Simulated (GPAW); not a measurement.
# B2W: what the settings do to the optical spectrum

How far do the settings move the optical read-outs of B2W?

Main program and level: GPAW 26.7.0; DFT, PBE, plane-wave PAW (GPAW data sets), scalar-relativistic, RPA, optical limit.

## Step 1: The structure

It takes space group P6/mmm (No. 191, hexagonal). Conventional cell: a = 3.020 Å, b = 3.020 Å, c = 3.050 Å, α = 90.00°, β = 90.00°, γ = 120.00°. Nearest to W lie 12 B at 2.32 Å. Nearest to B lie 3 B at 1.74 Å and 6 W at 2.32 Å. Farther neighbours are not listed.

## Step 2: Ground state

First the ground state: is it a metal or has it a gap?

This step: DFT, PBE, plane-wave PAW (GPAW data sets), scalar-relativistic, ground state (GPAW 26.7.0).

File gs.py:

```python
from ase import Atoms
from ase.dft.bandgap import bandgap
from gpaw import GPAW, PW, FermiDirac

atoms = Atoms(['W', 'B', 'B'],
              cell=[[3.02000000, 0.00000000, 0.00000000],
                    [-1.51000000, 2.61539672, 0.00000000],
                    [0.00000000, 0.00000000, 3.05000000]],
              scaled_positions=[[0.00000000, 0.00000000, 0.00000000],
                                [0.66666667, 0.33333333, 0.50000000],
                                [0.33333333, 0.66666667, 0.50000000]],
              pbc=[True, True, True])
atoms.calc = GPAW(mode=PW(400), xc='PBE', kpts={'size': (9, 9, 7), 'gamma': True},
                  occupations=FermiDirac(0.05), maxiter=150, txt='gs.txt')
print('energy (eV)', atoms.get_potential_energy())
print('Fermi level (eV)', atoms.calc.get_fermi_level())
print('valence electrons', atoms.calc.get_number_of_electrons())
print('gap (eV)', bandgap(atoms.calc, output=None)[0])
print('direct gap (eV)', bandgap(atoms.calc, direct=True, output=None)[0])
atoms.calc.write('gs.gpw')
```

The run is started by

```
$ OMP_NUM_THREADS=1 python gs.py
```

Numbers of over 12 decimals in the logs are rounded to 6 here.

Log:

```text
__  _  _
 | _ |_)|_||  |
 |__||  | ||/\| - 26.7.0

Versions:
  Python: 3.12.14
  ASE:    3.29.0
  Numpy:  2.5.5
  Scipy:  1.18.1
  Libxc:  7.0.0

Input parameters:
  mode=PW(ecut=400.0),
  kpts=MonkhorstPack(size=(9, 9, 7), gamma=True),
  maxiter=150,
  occupations=Occupations(name='fermi-dirac', width=0.05, fixmagmom=False),
  xc=XC(name='PBE')

Diagonalizing LCAO Hamiltonian
Converting LCAO to pw mode

         B
[...]
| band index |      eig [eV] | occ [0-2] |
|          0 |       -57.760 |     2.000 |
|          1 |       -22.381 |     2.000 |
|          2 |       -22.104 |     2.000 |
[...]
|         14 |        20.656 |     0.000 |
|         15 |        20.886 |     0.000 |

No gap
No difference between direct/indirect transitions

--- standard output ---
energy (eV) -24.860524
Fermi level (eV) 17.235627
valence electrons 20.0
gap (eV) 0.0
direct gap (eV) 0.0
[key lines of the parts left out:]
Converged in 8 steps
Free energy:     -24.864829
dipole moment: (-5.593713, -9.688595, -11.298559)  # |e|*Ang
```

The job ended after 6.2 s (1 thread of Arm Neoverse V2, shared host; peak memory 0.13 GiB).

This step gave:

| Quantity | Value |
| --- | --- |
| energy | -24.86 eV |
| Fermi energy | 17.24 eV |
| electrons | 20 |

There are states at the Fermi level within the smearing, so the occupations stay smeared and the carriers get a Drude term.

## Step 3: Bands for the response

At the fixed density, many empty bands are solved on the mesh of the response, since the spectrum sums over them.

This step: DFT, PBE, plane-wave PAW (GPAW data sets), scalar-relativistic, bands at fixed density (GPAW 26.7.0).

File nscf.py:

```python
from ase.dft.bandgap import bandgap
from gpaw import GPAW, FermiDirac

calc = GPAW('gs.gpw').fixed_density(kpts={'size': (18, 18, 18), 'gamma': True}, nbands=29, convergence={'bands': 23},
                                    occupations=FermiDirac(0.05), txt='nscf.txt')
print('gap (eV)', bandgap(calc, output=None)[0])
print('direct gap (eV)', bandgap(calc, direct=True, output=None)[0])
calc.write('full.gpw', mode='all')
```

The run is started by

```
$ OMP_NUM_THREADS=1 python nscf.py
```

Log:

```text
Diagonalizing LCAO Hamiltonian
Converting LCAO to pw mode
convergence criteria:
- Maximum integral of absolute [eigenst]ate change: 4e-08 eV^2 / valence electron
maximum number of iterations: 150

SCF iterations
|iter     |      energy | eigst |  dens |
|iter:   1||             | +1.93 |       |
|iter:   2||             | +0.09 |       |
|iter:   3||             | -1.75 |       |
|iter:   4||             | -3.52 |       |
|iter:   5||             | -5.35 |       |
|iter:   6||             | -7.09 |       |
|iter:   7||             | -8.01c|       |
SCF steps: 7
  __  _  _
 | _ |_)|_||  |
 |__||  | ||/\| - 26.7.0

Versions:
  Python: 3.12.14
  ASE:    3.29.0
  Numpy:  2.5.5
  Scipy:  1.18.1
  Libxc:  7.0.0

Input parameters:
  mode=PW(ecut=400.0),
  convergence={'bands': 23},
  gpts=array([14, 14, 15]),
  kpts=MonkhorstPack(size=(18, 18, 18), gamma=True),
  maxiter=150,
  nbands=29,
  occupations=Occupations(name='fermi-dirac', width=0.05, fixmagmom=False),
  parallel={},
  xc=XC(name='PBE')

--- standard output ---
gap (eV) 0.0
direct gap (eV) 0.0
```

Wall time 53 s (1 thread); peak memory 0.25 GiB.

## Step 4: Dielectric function, RPA

Transitions between filled and empty bands, summed over the zone, give the optical response, so mesh, band count and broadening shape it.

The induced potential is part of this response.

This step: DFT, PBE, plane-wave PAW (GPAW data sets), scalar-relativistic, RPA, optical limit (GPAW 26.7.0).

File df.py:

```python
from gpaw.response.df import DielectricFunction

df = DielectricFunction('full.gpw', frequencies={'type': 'nonlinear', 'domega0': 0.03, 'omega2': 8},
                        ecut=50,
                        eta=0.05,
                        nbands=23,
                        rate=0.05,
                        txt='df.txt')
for direction in ['x', 'z']:
    df.get_dielectric_function(xc='RPA', direction=direction, filename=f'df_{direction}.csv')
```

The run is started by

```
$ OMP_NUM_THREADS=1 python df.py
```

Log:

```text
Using integrator: PointIntegrator
NonLinearFrequencyDescriptor(from 0.000 to 105.287 eV, 545 points)
Nonperiodic BCs:  [False False False]
Using integrator: PointIntegrator
NonLinearFrequencyDescriptor(from 0.000 to 105.287 eV, 545 points)
Nonperiodic BCs:  [False False False]
Using integrator: PointIntegrator

Calculating chi0 body with:
    Ground state adapter containing:
    Number of spins: 1
    Number of kpoints: 5832
    Number of irreducible kpoints: 370
    Number of completely occupied states: 9
    Number of partially occupied states: 13

[...]
Integral kind: spectral function wings

Calculating drude chi0 with:
    Number of frequency points:545
    Plasma frequency decay rate: 0.05 eV

    Ground state adapter containing:
    Number of spins: 1
    Number of kpoints: 5832
    Number of irreducible kpoints: 370
    Number of completely occupied states: 9
    Number of partially occupied states: 13

Symmetries of q_c:
    Direct symmetries (Uq -> q): 24
    Indirect symmetries (TUq -> q): 0
In total 24 allowed symmetries.

370 groups of equivalent kpoints. 93.655693% reduction.

Integral kind: intraband
Plasma frequency:
[[ 7.74-0.j  0.  +0.j  0.  +0.j]
 [ 0.  +0.j  7.74-0.j  0.  +0.j]
 [ 0.  +0.j  0.  +0.j 10.12-0.j]]
```

The job ended after 14 s (1 thread; peak memory 0.24 GiB).

The Im ε has structure finer than the step of the table below, so its rows give means over 0.5 eV, whole bins alone (the curve runs from 0.305 to 25.0 eV). Peaks (eV: height): E ∥ x 0.75: 125; E ∥ z 1.38: 53.2, 1.84: 45.4, 2.24: 30.9.

Sum at mesh points, not converged in k. Table of Im ε by photon energy; means over each step:

```
photon energy (eV)  E ∥ x  E ∥ z
               1.0   55.5   49.4
               1.5   35.1   40.1
               2.0   24.7   32.4
               2.5   16.5   22.6
               3.0   9.75   12.9
               3.5   8.86   8.69
               4.0   4.36   4.62
               4.5   3.63   5.18
               5.0   3.10   4.18
               5.5   3.21   5.23
               6.0   5.00   6.03
               6.5   7.65   6.33
               7.0   8.96   7.65
               7.5   10.1   6.36
               8.0   10.0   7.34
               8.5   9.00   6.56
               9.0   11.0   7.44
               9.5   9.01   6.72
              10.0   8.48   5.90
              10.5   8.66   5.73
              11.0   7.03   6.20
              11.5   6.57   7.65
              12.0   5.11   6.46
              12.5   4.47   6.42
              13.0   3.82   4.47
              13.5   3.17   2.78
              14.0   2.87   2.64
              14.5   2.51   2.44
              15.0   2.02   1.97
              15.5   2.14   1.62
              16.0   1.84   1.39
              16.5   1.44   1.18
              17.0   1.29   1.25
              17.5   1.14  0.995
              18.0  0.878  0.921
              18.5   1.00   1.02
              19.0  0.749  0.670
              19.5  0.833  0.740
              20.0  0.778  0.758
              20.5  0.741  0.608
              21.0  0.626  0.607
              21.5  0.564  0.635
              22.0  0.497  0.590
              22.5  0.399  0.451
              23.0  0.453  0.492
              23.5  0.449  0.501
              24.0  0.421  0.491
              24.5  0.377  0.439
```

## Step 5: Broadening, 0.3 eV

Only the lines' width or shape changes, not the transitions.

File df.py:

```python
from gpaw.response.df import DielectricFunction

df = DielectricFunction('full.gpw', frequencies={'type': 'nonlinear', 'domega0': 0.03, 'omega2': 8},
                        ecut=50,
                        eta=0.3,
                        nbands=23,
                        rate=0.05,
                        txt='df.txt')
for direction in ['x']:
    df.get_dielectric_function(xc='RPA', direction=direction, filename=f'df_{direction}.csv')
```

The run is started by

```
$ OMP_NUM_THREADS=1 python df.py
```

Log:

```text
Using integrator: PointIntegrator
NonLinearFrequencyDescriptor(from 0.000 to 105.287 eV, 545 points)
Nonperiodic BCs:  [False False False]
Using integrator: PointIntegrator
NonLinearFrequencyDescriptor(from 0.000 to 105.287 eV, 545 points)
Nonperiodic BCs:  [False False False]
Using integrator: PointIntegrator

Calculating chi0 body with:
    Ground state adapter containing:
    Number of spins: 1
    Number of kpoints: 5832
    Number of irreducible kpoints: 370
    Number of completely occupied states: 9
    Number of partially occupied states: 13

[...]
Integral kind: spectral function wings

Calculating drude chi0 with:
    Number of frequency points:545
    Plasma frequency decay rate: 0.05 eV

    Ground state adapter containing:
    Number of spins: 1
    Number of kpoints: 5832
    Number of irreducible kpoints: 370
    Number of completely occupied states: 9
    Number of partially occupied states: 13

Symmetries of q_c:
    Direct symmetries (Uq -> q): 24
    Indirect symmetries (TUq -> q): 0
In total 24 allowed symmetries.

370 groups of equivalent kpoints. 93.655693% reduction.

Integral kind: intraband
Plasma frequency:
[[ 7.74-0.j  0.  +0.j  0.  +0.j]
 [ 0.  +0.j  7.74-0.j  0.  +0.j]
 [ 0.  +0.j  0.  +0.j 10.12-0.j]]
```

Wall time 14 s (1 thread); peak memory 0.24 GiB.

The Im ε has structure finer than the step of the table below, so its rows give means over 1 eV, whole bins alone (the curve runs from 0.305 to 25.0 eV). Peaks (eV: height): base run 0.7: 125; broadening, 0.3 eV 9.1: 9.82.

The runs together. Table of Im ε by photon energy; means over each step:

```
photon energy (eV)  base run  broadening, 0.3 eV
                 1      65.1                52.6
                 2      25.2                23.3
                 3      10.8                11.5
                 4      4.88                5.91
                 5      3.30                4.07
                 6      5.34                5.56
                 7      8.76                8.34
                 8      9.74                9.25
                 9      10.3                9.44
                10      8.47                8.27
                11      7.35                7.04
                12      5.25                5.26
                13      3.85                3.89
                14      2.83                2.93
                15      2.17                2.28
                16      1.81                1.85
                17      1.30                1.37
                18     0.941                1.05
                19     0.842               0.901
                20     0.800               0.816
                21     0.640               0.675
                22     0.483               0.533
                23     0.442               0.473
                24     0.413               0.435
```

## Step 6: A changed input

In this try the input is made faulty on purpose, to show what that does.

df.py: that of step 5 with these lines changed.

```diff
@@ -4,4 +4,4 @@
                         ecut=50,
-                        eta=0.3,
-                        nbands=23,
+                        eta=0.05,
+                        nbands=11,
                         rate=0.05,
```

The run is started by

```
$ OMP_NUM_THREADS=1 python df.py
```

Log:

```text
Using integrator: PointIntegrator
NonLinearFrequencyDescriptor(from 0.000 to 79.533 eV, 519 points)
Nonperiodic BCs:  [False False False]
Using integrator: PointIntegrator
NonLinearFrequencyDescriptor(from 0.000 to 79.533 eV, 519 points)
Nonperiodic BCs:  [False False False]
Using integrator: PointIntegrator

Calculating chi0 body with:
    Ground state adapter containing:
    Number of spins: 1
    Number of kpoints: 5832
    Number of irreducible kpoints: 370
    Number of completely occupied states: 9
    Number of partially occupied states: 13

    Linear response parametrization:
    q_c: [0.0, 0.0, 0.0]
    Number of frequency points: 519
    Planewave cutoff: 50.0
    Number of bands: 11
    Number of planewaves: 21
    Broadening (eta): 0.05

Integrating chi0 body.

Symmetries of q_c:
    Direct symmetries (Uq -> q): 24
    Indirect symmetries (TUq -> q): 0
In total 24 allowed symmetries.

370 groups of equivalent kpoints. 93.655693% reduction.

Integral kind: spectral function

Calculating chi0 optical extensions with:
    Ground state adapter containing:
    Number of spins: 1
    Number of kpoints: 5832
    Number of irreducible kpoints: 370
    Number of completely occupied states: 9
    Number of partially occupied states: 13

    Linear response parametrization:
    Number of frequency points: 519
    Planewave cutoff: 50.0
    Number of bands: 11
    Number of planewaves: 21
    Broadening (eta): 0.05
Integrating chi0 head and wings.

Symmetries of q_c:
    Direct symmetries (Uq -> q): 24
    Indirect symmetries (TUq -> q): 0
In total 24 allowed symmetries.

370 groups of equivalent kpoints. 93.655693% reduction.

Integral kind: spectral function wings

Calculating drude chi0 with:
    Number of frequency points:519
    Plasma frequency decay rate: 0.05 eV

    Ground state adapter containing:
    Number of spins: 1
    Number of kpoints: 5832
    Number of irreducible kpoints: 370
    Number of completely occupied states: 9
    Number of partially occupied states: 13

Symmetries of q_c:
    Direct symmetries (Uq -> q): 24
    Indirect symmetries (TUq -> q): 0
In total 24 allowed symmetries.

370 groups of equivalent kpoints. 93.655693% reduction.

Integral kind: intraband
Plasma frequency:
[[ 7.74-0.j  0.  +0.j  0.  +0.j]
 [ 0.  +0.j  7.74-0.j  0.  +0.j]
 [ 0.  +0.j  0.  +0.j 10.12-0.j]]
```

It took 8.2 s on 1 thread; peak memory 0.24 GiB.

The run finished. A setting was moved off its sound value on purpose, so it serves as a test and not as the result.

The fault put into the input: too few bands in the response.

The cure is to go back to the base run's input.

The Im ε has structure finer than the step of the table below, so its rows give means over 1 eV, whole bins alone (the curve runs from 0.305 to 25.0 eV). Peaks (eV: height): sound run 0.7: 125; this run 0.7: 105.

The runs together. Table of Im ε by photon energy; means over each step:

```
photon energy (eV)  sound run  this run
                 1       65.1      48.9
                 2       25.2      14.6
                 3       10.8      1.83
                 4       4.88     0.849
                 5       3.30      1.25
                 6       5.34      3.34
                 7       8.76      5.06
                 8       9.74      3.32
                 9       10.3      1.65
                10       8.47     0.824
                11       7.35     0.189
                12       5.25     0.134
                13       3.85    0.0806
                14       2.83     0.101
                15       2.17    0.0884
                16       1.81    0.0234
                17       1.30   0.00650
                18      0.941   0.00423
                19      0.842   0.00341
                20      0.800   0.00284
                21      0.640   0.00241
                22      0.483   0.00207
                23      0.442   0.00181
                24      0.413   0.00159
```

## Step 7: ALDA kernel

The adiabatic LDA kernel adds short-range exchange and correlation to the response; in crystals it binds no excitons.

This step: DFT, PBE, plane-wave PAW (GPAW data sets), scalar-relativistic, linear-response TDDFT with the ALDA kernel, optical limit (GPAW 26.7.0).

File df.py:

```python
from gpaw.response.df import DielectricFunction

df = DielectricFunction('full.gpw', frequencies={'type': 'nonlinear', 'domega0': 0.03, 'omega2': 8},
                        ecut=50,
                        eta=0.05,
                        nbands=23,
                        rate=0.05,
                        txt='df.txt')
for direction in ['x']:
    df.get_dielectric_function(xc='ALDA', direction=direction, filename=f'df_{direction}.csv')
```

The run is started by

```
$ OMP_NUM_THREADS=1 python df.py
```

Log:

```text
Using integrator: PointIntegrator
NonLinearFrequencyDescriptor(from 0.000 to 105.287 eV, 545 points)
Nonperiodic BCs:  [False False False]
Using integrator: PointIntegrator
NonLinearFrequencyDescriptor(from 0.000 to 105.287 eV, 545 points)
Nonperiodic BCs:  [False False False]
Using integrator: PointIntegrator

Calculating chi0 body with:
    Ground state adapter containing:
    Number of spins: 1
    Number of kpoints: 5832
    Number of irreducible kpoints: 370
    Number of completely occupied states: 9
    Number of partially occupied states: 13

[...]
Integral kind: spectral function wings

Calculating drude chi0 with:
    Number of frequency points:545
    Plasma frequency decay rate: 0.05 eV

    Ground state adapter containing:
    Number of spins: 1
    Number of kpoints: 5832
    Number of irreducible kpoints: 370
    Number of completely occupied states: 9
    Number of partially occupied states: 13

Symmetries of q_c:
    Direct symmetries (Uq -> q): 24
    Indirect symmetries (TUq -> q): 0
In total 24 allowed symmetries.

370 groups of equivalent kpoints. 93.655693% reduction.

Integral kind: intraband
Plasma frequency:
[[ 7.74-0.j  0.  +0.j  0.  +0.j]
 [ 0.  +0.j  7.74-0.j  0.  +0.j]
 [ 0.  +0.j  0.  +0.j 10.12-0.j]]
```

It took 14 s on 1 thread; peak memory 0.4 GiB.

The Im ε has structure finer than the step of the table below, so its rows give means over 0.5 eV, whole bins alone (the curve runs from 0.305 to 25.0 eV). Peaks (eV: height): base run 0.75: 125; ALDA kernel 0.75: 125.

The runs together. Im ε against photon energy; means over each step:

```
photon energy (eV)  base run  ALDA kernel
               1.0      55.5         55.5
               1.5      35.1         35.1
               2.0      24.7         24.7
               2.5      16.5         16.5
               3.0      9.75         9.78
               3.5      8.86         8.86
               4.0      4.36         4.36
               4.5      3.63         3.63
               5.0      3.10         3.10
               5.5      3.21         3.21
               6.0      5.00         5.00
               6.5      7.65         7.65
               7.0      8.96         8.96
               7.5      10.1         10.1
               8.0      10.0         10.0
               8.5      9.00         9.00
               9.0      11.0         11.0
               9.5      9.01         9.02
              10.0      8.48         8.49
              10.5      8.66         8.66
              11.0      7.03         7.04
              11.5      6.57         6.58
              12.0      5.11         5.11
              12.5      4.47         4.47
              13.0      3.82         3.82
              13.5      3.17         3.18
              14.0      2.87         2.88
              14.5      2.51         2.52
              15.0      2.02         2.04
              15.5      2.14         2.15
              16.0      1.84         1.85
              16.5      1.44         1.44
              17.0      1.29         1.29
              17.5      1.14         1.14
              18.0     0.878        0.878
              18.5      1.00         1.01
              19.0     0.749        0.747
              19.5     0.833        0.829
              20.0     0.778        0.775
              20.5     0.741        0.737
              21.0     0.626        0.623
              21.5     0.564        0.561
              22.0     0.497        0.496
              22.5     0.399        0.401
              23.0     0.453        0.459
              23.5     0.449        0.456
              24.0     0.421        0.426
              24.5     0.377        0.382
```

## Step 8: What came out

The carriers' damping of 0.05 eV is typed, not computed; it shapes the response at the lowest energies. Spin-orbit coupling is left out although heavy atoms are present. In this version of GPAW the matrix elements of the optical limit are incomplete, which can lower ε − 1 by up to a tenth where first-row anions or d states rule, and shift it by more in d metals. GPAW's carrier term has the form −ωp²/(ω + i·rate)², which damps like twice the rate and fails at low energy, so the curves leave the lowest energies out. In the base run the sum runs over mesh points 0.13 Å⁻¹ apart with no interpolation, so peaks are partly noise of the mesh, and the Drude plasma energy, a sum over the Fermi surface, isn't converged.

[Machine, clock and banner lines and Python warnings are left out of the logs.]

[Logs are printed without paths, hosts, clocks, repeated set-up lines and the standing remarks that a program may print on its own settings, such as how far it seeks lower states.]

[Hosts, paths, dates, database ids (printed as entryN), source tags and the programs' standing remarks are cut or masked in the printed files.]
